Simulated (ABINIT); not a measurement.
# Beyond one shot: MoSe2 (P6_3/mmc), part 3 of 3

How far does self-consistency move the gap of MoSe2 (P6_3/mmc)?

ABINIT 10.8.3; PBE and many-body steps on it, plane waves. Known limits of the many-body steps: not at the basis limit; no spin-orbit coupling; coarse k mesh.

So far. Step 8 (evGW0, cycle 4): Against the cycle before, the gap moves by −0.003 eV. Step 11 (evGW, cycle 1): Against G0W0 in ABINIT (3×3×1 mesh, 148 bands, screening to 103.4 eV, Godby-Needs plasmon pole), the gap moves by +0.139 eV.

The database entry behind the starting cell has ideal inner coordinates that were not refined, so it need not match the best structure at ambient conditions.

## Step 13: Screening, 3×3×1 mesh, 148 bands, screening to 103.4 eV

This step: RPA screening on PBE from quasiparticle energies, plane waves, norm-conserving pseudopotentials.

File run.abi:

```
acell 3*1.0 Angstrom
rprim 
  3.287999999975 0.000000000006 0.000000000000
  -1.643999999993 2.847491527619 0.000000000000
  0.000000000000 0.000000000000 12.900000000000
ntypat 2
znucl 42 34
natom 6
typat 1 1 2 2 2 2
xred 
  0.333333333333 0.666666666667 0.250000000000
  0.666666666667 0.333333333333 0.750000000000
  0.333333333333 0.666666666667 0.625000000000
  0.666666666667 0.333333333333 0.125000000000
  0.333333333333 0.666666666667 0.875000000000
  0.666666666667 0.333333333333 0.375000000000
pp_dirpath "pseudos"
pseudos "Mo.upf, Se.upf"
ecut 48
ngkpt 3 3 1
nshiftk 1
shiftk 0 0 0
kptopt 1
chksymbreak 0
istwfk *1
occopt 1
irdwfk 1
optdriver 3
nband 148
ecuteps 3.8
inclvkb 2
awtr 1
symchi 1
irdqps 1
gwcalctyp 10
nqptdm 2
qptdm 
  0.3333333333 0.0000000000 0.0000000000
  0.3333333333 0.3333333333 0.0000000000
indata_prefix "in"
outdata_prefix "out"
tmpdata_prefix "tmp"
```

File mrgscr.stdin:

```
2
merged
q0_SCR
out_SCR
1
```

Started as:

```sh
$ OMP_NUM_THREADS=1 mpirun -n 4 abinit run.abi > log; mrgscr < mrgscr.stdin
```

Numbers of over 12 decimals in the logs are rounded to 6 here.

The log of the run:

```text
.Version 10.8.3 of ABINIT. v10.8.2 released Aug 2026.

 Symmetries : space group P6_3/m m c (#194); Bravais hP (primitive hexag.)
[... echo of the input left out ...]
== DATASET  1 ==================================================================
-   mpi_nproc: 4, omp_nthreads: 1 (-1 if OMP is not activated)

--- !DatasetInfo
iteration_state: {dtset: 1, }
dimensions: {natom: 6, nkpt: 3, mband: 148, nsppol: 1, nspinor: 1, nspden: 1, mpw: 12966, }
cutoff_energies: {ecut:  48.0, pawecutdg:  -1.0, }
[...]
q-point number  2        q = ( 0.333333, 0.333333, 0.000000) [r.l.u.]
--------------------------------------------------------------------------------
[... chi0 elements left out ...]
  Average fulfillment of the sum rule on Im[epsilon] for q-point    3 :     31.82  [%]

== END DATASET(S) ==============================================================
================================================================================

 -outvars: echo values of variables after computation  --------
           etotal      0.0000000000E+00
            nband         148
             nkpt           3
          spgroup         194
 [... the other variables as echoed above ...]

 Calculation completed.
```

Wall time 23 s (4 MPI ranks of Arm Neoverse V1, shared host); peak memory 1.5 GiB.

Numbers from this step:

```yaml
plasma_frequency: 37.62 eV
plane_waves_in_the_screening_matrix: 291
```

This screening reads the quasiparticle levels of the cycle before.

## Step 14: evGW, cycle 2

This step: evGW on PBE, plane waves, norm-conserving pseudopotentials.

run.abi: that of step 13 with these lines changed.

```diff
@@ -27,14 +27,20 @@
 irdwfk 1
-optdriver 3
+optdriver 4
 nband 148
-ecuteps 3.8
-inclvkb 2
-awtr 1
-symchi 1
-irdqps 1
 gwcalctyp 10
-nqptdm 2
-qptdm 
+ecutsigx 48
+symsigma 1
+nkptgw 3
+kptgw 
+  0.0000000000 0.0000000000 0.0000000000
   0.3333333333 0.0000000000 0.0000000000
   0.3333333333 0.3333333333 0.0000000000
+bdgw 
+  49 68
+  49 68
+  49 68
+ecuteps 3.8
+irdscr 1
+ppmodel 1
+irdqps 1
 indata_prefix "in"
```

Started as:

```sh
$ OMP_NUM_THREADS=1 mpirun -n 4 abinit run.abi > log
```

The log of the run:

```text
.Version 10.8.3 of ABINIT. v10.8.2 released Aug 2026.

 Symmetries : space group P6_3/m m c (#194); Bravais hP (primitive hexag.)
[... echo of the input left out ...]
== DATASET  1 ==================================================================
-   mpi_nproc: 4, omp_nthreads: 1 (-1 if OMP is not activated)

--- !DatasetInfo
iteration_state: {dtset: 1, }
dimensions: {natom: 6, nkpt: 3, mband: 148, nsppol: 1, nspinor: 1, nspden: 1, mpw: 12966, }
cutoff_energies: {ecut:  48.0, pawecutdg:  -1.0, }
[...]
Convergence of QP corrections
 >>>>> For spin  1 <<<<<
.  kptgw no:  1; Maximum DeltaE = ( -15.302   0.000) for band index:  2
.  kptgw no:  2; Maximum DeltaE = ( -15.309   0.000) for band index:  6
.  kptgw no:  3; Maximum DeltaE = ( -16.283   0.000) for band index:  2

== END DATASET(S) ==============================================================
================================================================================

 -outvars: echo values of variables after computation  --------
           etotal      0.0000000000E+00
            nband         148
             nkpt           3
          spgroup         194
 [... the other variables as echoed above ...]

 Calculation completed.
```

Run time: 64 s. Hardware: 4 MPI ranks; peak memory 2.3 GiB; 4.2 min of CPU time.

This step gave:

```
quasiparticle gap on the points computed              : 1.606 eV
gap of the density functional on the mesh             : 0.8933 eV
k of the valence top                                  : 0, 0, 0
k of the conduction bottom                            : 0.3333, 0.3333, 0
least direct quasiparticle gap on the computed points : 2.081 eV
```

Against the cycle before, the gap moves by −0.001 eV.

## Step 15: Side by side

Times are wall times on 4 MPI ranks of Arm Neoverse V1, shared host, good to a factor of about two. A run's time includes the screening step that it read.

```tsv
run	mesh	bands	screening cutoff (eV)	DFT gap (eV)	gap on the mesh (eV)	direct (eV)	ε∞ used	time
G0W0	3×3×1	148	103.4	0.893	1.468	1.945	18.73	87 s
evGW0, cycle 1	3×3×1	148	103.4	0.893	1.635	2.108	18.73	2.3 min
evGW0, cycle 2	3×3×1	148	103.4	0.893	1.527	1.997	18.73	2.3 min
evGW0, cycle 3	3×3×1	148	103.4	0.893	1.543	2.014	18.73	2.3 min
evGW0, cycle 4	3×3×1	148	103.4	0.893	1.540	2.010	18.73	2.3 min
evGW, cycle 1	3×3×1	148	103.4	0.893	1.607	2.082	15.43	2.4 min
evGW, cycle 2	3×3×1	148	103.4	0.893	1.606	2.081	15.11	2.4 min
```

## Step 16: Summary of results

- G0W0: 1.468 eV
- evGW0, cycle 1: 1.635 eV
- evGW0, cycle 2: 1.527 eV
- evGW0, cycle 3: 1.543 eV
- evGW0, cycle 4: 1.540 eV
- evGW, cycle 1: 1.607 eV
- evGW, cycle 2: 1.606 eV
- known limits: not at the basis limit; no spin-orbit coupling; coarse k mesh

**Reading.** Only the bands that the input lists are updated; the others, empty or deep, keep the functional's energies or take a rigid shift. The evGW loop starts from the last levels of evGW0, so its cycles and time come on top of those. evGW0 ends at 1.54 eV, +0.07 eV from G0W0, after 4 cycles that took 4.3 min beside the first screening; the last moved the gap by 0.003 eV. evGW ends at 1.61 eV, +0.14 eV from G0W0, after 2 cycles that took 4.8 min beside the first screening; the last moved the gap by 0.001 eV. The first cycle of evGW0 takes the full correction, without the factor Z, so it overshoots the one-shot value. Bands and cutoff are finite, so the gap is not at the basis limit. The miss can reach some tenths of an eV and take either sign; the mesh is an error of its own. In the G0W0 runs levels were corrected at 2 k points alone, so a gap called «on the mesh» is the least over those, and an edge elsewhere would be missed. The 3×3×1 mesh is coarse for this cell, which bears on the long-range parts of exchange and screening. In the updated screening the q = 0 part is built from Kohn-Sham bands under a rigid shift, the other q from the quasiparticle levels. The many-body steps are scalar-relativistic: spin-orbit coupling is not in them.

[Paths, hosts, dates, memory and timing lines, banners, echoed tables and standing remarks are left out of the program output.]

[Logs are printed without paths, hosts, clocks, repeated set-up lines and the standing remarks that a program may print on its own settings, such as how far it seeks lower states.]

[Runs of the session that timed out or met a known fault of the program may be left out.]

[Hosts, paths, dates, database ids (printed as entryN), source tags and the programs' standing remarks are cut or masked in the printed files.]

[G0W0 gaps are taken among the corrected bands and points alone; a level outside them can change the order at an edge.]

[Where the unnamed code stands beside ABINIT at settings called matched, ABINIT's density can come from a denser mesh and the files from another edition; pairs whose starting gaps differed by over 0.03 eV were left out, so agreement reads better than it is.]
